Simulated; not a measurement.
# The hydrogen on a lattice site H_O in MgO (Fm-3m) at charge +1, part 2 of 2

Wanted: the geometry of H_O at charge +1 in MgO (Fm-3m), and the states that it brings. We take a cell of 64 host atoms with 1 O taken out and 1 H put in.

Plane-wave PAW DFT, r2SCAN; relaxation and single points of a defect supercell at fixed charge in a uniform background.

So far: The starting structure; Geometry, r2SCAN.

## (3) Single point on the relaxed structure

Level of this step: plane-wave PAW DFT, r2SCAN; single point of a charged defect supercell on the structure relaxed with r2SCAN.

This run also reports how far each state near the gap is spread.

Contents of qp1.point/input.yaml:

```yaml
crystal:
  checkpoint: "../qp1.relax_smeared.run"
  host: checkpoint
total_charge: 1
basis:
  ecutwfc: 500
  xc_grid: 2
hamiltonian:
  xc: r2scan
kpoints:
  mp_grid: { grid: [1, 1, 1] }
scf:
  occupations: { method: fermi_dirac, width: 0.01 }
  max_iter: 80
output:
  forces: true
  eigenvalues: true
  charged_corrections:
    epsilon: 3.25
    static_epsilon: 10.37
    defect_position: [0.25, 0.5, 0.5]
  eigenstates: { localisation: true }
  populations: true
  band_densities: [{ bands: [v1, v1] }, { bands: [c1, c1] }]
  write_density: true
  write_potential: true
  volumetric_format: npy
checkpoint:
  read: "../qp1.relax_smeared.run"
  write: "../qp1.point.run"
  compress: false
  write_wavefunctions: false
  write_every: 100000
```

Command:

```console
$ dft run input.yaml --threads 4 --pin off --max-ram 7536MiB --backend cpu --events-out ev --progress --plain --runs-dir out
```

Numbers of over 12 decimals in the logs are rounded to 6 here.

What it wrote:

```text
[...]
crystal.checkpoint: the structure is that of <dir>, a `relax` run, at its step 6: its result, under r2scan at a charge of 1 e; 64 atoms read, 0 with a starting moment; crystal.structure_sha256 for this input is
[...]
Crystal: 64 atoms, lattice volume = 594.552 Å³
Basis set: ecut = 500 eV, 15203 PW (Γ), exchange–correlation on 128×128×128 points (8 copies of the dense FFT grid, shifted against one another)
Bands: 317, of which v1, the nominal top of the filled ones, is band 253 counted from 1 (252 counted from 0)
Symmetry: 1 space group operations
[...]
k-points: 1
[...]
SCF iter   1: F=—  HF=-79401.587005 eV  |F-HF|=—  |Δ(HF+E_count)|=         —  Δρ=9.44e-7  dr2=3.70e-9  dr2_τ=2.27e-10  ethr=2.31e-12  ⟨swp⟩=4.0  Hψ=779  notcnv=0
[...]
SCF iter   2: F=-79401.587005 eV  HF=-79401.587005 eV  |F-HF|=7.57e-10  |Δ(HF+E_count)|=   1.18e-9  Δρ=5.63e-7  dr2=1.43e-9  dr2_τ=6.68e-11  ethr=1.00e-12  ⟨swp⟩=5.0  Hψ=1205  notcnv=0
SCF 1 converged in 2 iterations: F = -79401.587005 eV  dr2 = 1.43e-9
[...]
SCF converged after 2 iterations
Free energy (F): -79401.587005 eV
[...]
Internal energy: -79401.587005 eV  (E = F + TS)
E sigma→0 (E₀):  -79401.587005 eV
Fermi energy:    10.635891 eV
[...]
--- Forces (eV/Å), atoms counted from 1 ---
  atom   1  Mg     0.00250616    -0.00317460    -0.00038654
  atom   2  Mg     0.00228553    -0.00294252    -0.00036512
  [... 9 atoms left out ...]
  atom  12  Mg     0.00120230    -0.00432654    -0.00055885
  [... 6 atoms left out ...]
  atom  19  Mg     0.00165883    -0.00249398    -0.00082491
  [... 5 atoms left out ...]
  atom  25  Mg     0.00310100    -0.00238896    -0.00032727
  [... 1 atom left out ...]
  atom  27  Mg     0.00131982    -0.00250771     0.00017185
  atom  28  Mg     0.00147349    -0.00304448    -0.00076056
  atom  29  O      0.00155855    -0.00325223     0.00051002
  atom  30  O      0.00130908    -0.00170112    -0.00033520
  atom  31  H      0.00543000    -0.00452768    -0.00073221
  atom  32  O      0.00262922    -0.00249321     0.00036843
  [... 24 atoms left out ...]
  atom  57  Mg     0.00409531    -0.00231198    -0.00065543
  [... 7 atoms left out ...]
  max |Σ_I F_I| component: 1.93e-1 eV/Å
--- Charged-cell corrections in eV (Makov–Payne, q = +1.000 e, ε = 3.250 of the electrons, 10.370 with the ions) ---
[...]
E_corr1          = +0.747504  (monopole, q²α_M/2εL)
  F Makov-Payne    = n/a  (the rows are of the electrons' constant alone; dft place-levels tells what screens the charge)
[...]
--- Band table (eV) ---
[...]
--- Löwdin populations: 64 sites ---
  site symbol       q [e]
     0     Mg      8.4358
     1     Mg      8.4355
  [... 9 atoms left out ...]
    11     Mg      8.4428
  [... 6 atoms left out ...]
    18     Mg      8.4428
  [... 5 atoms left out ...]
    24     Mg      8.4427
  [... 1 atom left out ...]
    26     Mg      8.4428
    27     Mg      8.4428
    28      O      7.4159
    29      O      7.4159
    30      H      1.6754
    31      O      7.4159
  [... 24 atoms left out ...]
    56     Mg      8.4428
  [... 7 atoms left out ...]
  spilling = 0.008702 (of n_electrons = 506.000000)
--- Band densities, each state counted as filled ---
  window                                       electrons  max residual (eV)  cut levels
  bands: [v1, v1]                               2.000000             1.9e-9           1
  bands: [c1, c1]                               2.000000             1.0e-5           0
```

It took 3.6 s on 4 threads of Intel Xeon 6975P-C (Granite Rapids), shared host; peak memory 1.1 GiB; 13 s of CPU time.

From eigenstates.tsv, first k-point; energies on the run's zero. The participation number counts the atoms that a state is spread over, of 64; bands count from 0.

```tsv
spin	band	energy (eV)	occupation	participation	largest share on	share
both	247	7.081	2.00	17.2	O54	0.09
both	248	7.081	2.00	17.2	O38	0.09
both	249	7.081	2.00	15.5	O40	0.09
both	250	7.662	2.00	33.0	O39	0.04
both	251	7.662	2.00	32.7	O55	0.04
both	252	7.662	2.00	32.8	O39	0.04
both	253	13.599	0.00	63.1	O39	0.02
both	254	14.976	0.00	9.5	H31	0.28
both	255	14.976	0.00	9.2	H31	0.28
both	256	14.976	0.00	9.2	H31	0.28
both	257	16.599	0.00	60.2	Mg34	0.02
```

Under r2SCAN at the zone centre alone, the highest filled state is spread over 33 of 64 atoms, and the lowest empty one, 5.94 eV above it, is spread over 63 of 64 atoms.

Valence electrons by atom (Löwdin), nearest atoms first, with the excess over far atoms of the same element, which can also hold differences between inequivalent host sites (the log counts sites from 0):

```tsv
atom	distance from the centre (Å)	electrons	excess
H31	0.00	1.675	-
Mg28	2.19	8.443	0.007
Mg25	2.19	8.443	0.007
Mg27	2.19	8.443	0.007
Mg19	2.19	8.443	0.007
Mg57	2.20	8.443	0.007
Mg12	2.20	8.443	0.007
O30	2.93	7.416	-0.001
```

Smooth density of the highest filled band in the ac plane at fractional y = 0.500, through the centre, with atoms of Mg and O and H within 0.45 Å of it.

Ten steps, logarithmic in the rise over the least value, from '_' (0.000 Å⁻³) to '@' (0.059 Å⁻³), each cell a mean:
```
____..--**%%@@%%++::________..--**%%@@##==::____
______::==****++--..__________::==****++--..____
::..____::----::..__..::::..____::----::..____..
====::____....____..--====--..____....______..--
%%##==::__________--++####++::..__________..==**
@@%%++::________..--**@@@@##==::____..__..--**%%
%%##==::________..--++%%@@##==::________..--**%%
**++--..________..::--++**++--..__________::==**
--::....__________..::------..__..::::::____::--
......______________......____..--++++==::____..
______________________________::++%%%%##==..____
____________________________..--**@@@@%%++::____
____________________________..--**%%@@##==::____
______________________________::==**##++--..____
::::....__________....::::::____::--==--..__..::
++==::..________....--==++==::____......__..--++
%%**==::________..::==##%%##==..__________::++%%
@@%%++::________..--**%%@@%%==::____..__..--**%%
@@%%++::________..--**%%%%**--..____..____::++##
**++--..__________::==**++==..____________..::==
--::..__..::::..____::----..____..::::..____..::
..____..--==++==::____....____..--==++==::______
____..--++##%%##==::__________::++##%%**==..____
..__..==##@@@@%%++::____..__..--**@@@@%%++::__..
```
Columns run along a (8.4 Å), rows up along c (8.4 Å). Atoms in or near the plane, at fractional coordinates: Mg at (0.00, 0.00), Mg at (0.25, 0.24), O at (0.00, 0.25), O at (0.25, 0.00), Mg at (0.99, 0.50), Mg at (0.25, 0.76), O at (0.00, 0.75), H at (0.25, 0.50), Mg at (0.50, 0.00), Mg at (0.75, 0.25), O at (0.50, 0.25), O at (0.75, 0.00), Mg at (0.51, 0.50), Mg at (0.75, 0.75) and more.

Smooth density of the lowest empty band in the ac plane at fractional y = 0.500, through the centre, with atoms of Mg and O and H within 0.45 Å of it.

Ten steps, logarithmic in the rise over the least value, from '_' (0.00 × 1e-2 Å⁻³) to '@' (4.77 × 1e-2 Å⁻³), each cell a mean:
```
==--==::--%%%%**..--==--==----::==##%%**..------
--======..==++--::====------==--..--==::::====--
::--====--::..::======--::--====--::..::--==--::
::..--====--::--====::::--..::====----====--..::
%%==..====------==--..**%%**..------------::--##
@@**..::----==----::--##@@%%::::--====----..++@@
##==..::::....::::....++##**..------==----::==##
--....::..______....__::--::::======--======::--
........__________......::--======----========::
--::..__::====--..__::::--======::......--====--
::..__..==##%%**--____::------::--**##++..------
--____::**@@@@%%==____..==--::..++%%@@##::::--==
--..__::++%%@@##==____..------::==%%@@**::::----
::::..__--++**++::__..::----==--..==++::::====--
::::..____::::..__..::::--========::::--======--
..__......______......__....--==========++==::..
++::__::::..__..::....==**++..====----====--::**
%%++..::::----::--..::##@@%%::::--====----..++@@
@@**..------==----::::##@@%%::::----==----..++@@
++::::====--::--====..==++--..--==------==--..==
..--======::::--======::..::--====--::--====--..
--==++==::::::..--====------==--::::::..--====--
--====--::**##++..====------==::::**##++..------
==----::==%%@@##::----====----..++%%@@##::::--==
```
Columns run along a (8.4 Å), rows up along c (8.4 Å). Atoms in or near the plane, at fractional coordinates: Mg at (0.00, 0.00), Mg at (0.25, 0.24), O at (0.00, 0.25), O at (0.25, 0.00), Mg at (0.99, 0.50), Mg at (0.25, 0.76), O at (0.00, 0.75), H at (0.25, 0.50), Mg at (0.50, 0.00), Mg at (0.75, 0.25), O at (0.50, 0.25), O at (0.75, 0.00), Mg at (0.51, 0.50), Mg at (0.75, 0.75) and more.

Valence density in the ac plane at fractional y = 0.500, through the centre, with atoms of Mg and O and H within 0.45 Å of it. It is the smooth field of the valence electrons, not physical close to the nuclei.

Values in e/Å³, 13 rows by 16 columns, each cell a mean:
```
 7  1  0  2  3  1  0  4  7  1  0  2  3  1  0  4
 0  0  0  0  1  0  0  0  0  0  0  0  0  0  0  0
 4  1  0  6 11  1  1  3  3  1  0  5  9  1  0  2
 5  1  0  5 10  1  1  4  5  1  0  7 12  1  1  3
 1  0  0  0  0  0  0  1  1  0  0  0  0  0  0  1
 3  0  0  0  0  0  0  2  4  1  0  2  2  1  0  3
13  1  0  1  1  0  0  6 18  3  1  4  6  1  1 12
 1  0  0  0  0  0  0  0  1  0  0  1  1  0  0  1
 2  1  0  0  1  0  0  1  1  0  0  1  1  0  0  1
 6  2  0  9 15  1  1  4  6  1  0  9 17  1  1  4
 2  1  0  3  5  1  0  2  2  1  0  2  3  0  0  1
 0  0  0  1  1  0  0  0  0  0  0  1  1  0  0  0
13  1  1  4  5  1  0  7 14  1  1  4  5  1  0  8
```
Columns run along a (8.4 Å), rows up along c (8.4 Å). Atoms in or near the plane, at fractional coordinates: Mg at (0.00, 0.00), Mg at (0.25, 0.24), O at (0.00, 0.25), O at (0.25, 0.00), Mg at (0.99, 0.50), Mg at (0.25, 0.76), O at (0.00, 0.75), H at (0.25, 0.50), Mg at (0.50, 0.00), Mg at (0.75, 0.25), O at (0.50, 0.25), O at (0.75, 0.00), Mg at (0.51, 0.50), Mg at (0.75, 0.75) and more.

From the caveats of place-levels on the r2SCAN run of this state at the zone centre alone, each cut to its opening words:

- charge +1: it parts from the run at its places by a charge that spreads by about 3.3 Å along one vector (1.5 Å or more is wide), by its potential at epsilon 3.25, taken [...]
- charge +1: its only k-point is the zone centre, where a defect's energies can be off by tenths of an eV or more

## (4) What came out

```
charge                                                                 : +1
total moment                                                           : none, the run has no spin polarisation
energy gained in the first finished relaxation of this state as set up : 1.64 eV, from the randomly displaced start
largest displacement from the ideal sites                              : 0.09 Å
neighbours of H31                                                      : Mg 2.19, Mg 2.19, Mg 2.19, Mg 2.19, Mg 2.19, Mg 2.19 Å
move of H31 off its site                                               : 0.00 Å
highest filled state at the first k-point                              : spread over 33 of 64 atoms
lowest empty state at the first k-point                                : 5.94 eV above it, spread over 63 of 64 atoms
```

In words: At charge +1 the cell relaxes by 1.64 eV from its start (a figure that depends in part on that start) in its first finished relaxation; after the last one (r2SCAN) atoms stand up to 0.09 Å from the ideal sites; at the first k-point the highest filled state is spread over 33 of 64 atoms and the lowest empty one lies 5.94 eV above it. place-levels (r2SCAN) holds charge +1 at 0 μB. The energy fell by 1.642 eV from the randomly displaced start; against the sites as typed, Mg28 ends farthest off, by 0.09 Å, once the mean shift is taken out. Against a neutral run at the same places, place-levels reads the difference in charge as wide (3.26 Å where it is widest against the cell, wide from 1.46 Å); the carrier so read can be that of either run. Keep in mind: sampling at the zone centre alone can move energies of charged and open-shell states by tenths of an eV or more in cells of this size; the images are only 8.4 Å apart; r2SCAN makes the gap too small and tends to spread out bound carriers.

[Logs are printed without paths, hosts, clocks, repeated set-up lines and the standing remarks that a program may print on its own settings, such as how far it seeks lower states.]

[Hosts, paths, dates, database ids (printed as entryN), source tags and the programs' standing remarks are cut or masked in the printed files.]

[A defect's name tells the site on which it was built; relaxed atoms can leave that site.]

[For some hosts the program warned that the k-mesh of the response run may be too coarse for force constants and the static dielectric constant; such warnings are not shown here.]
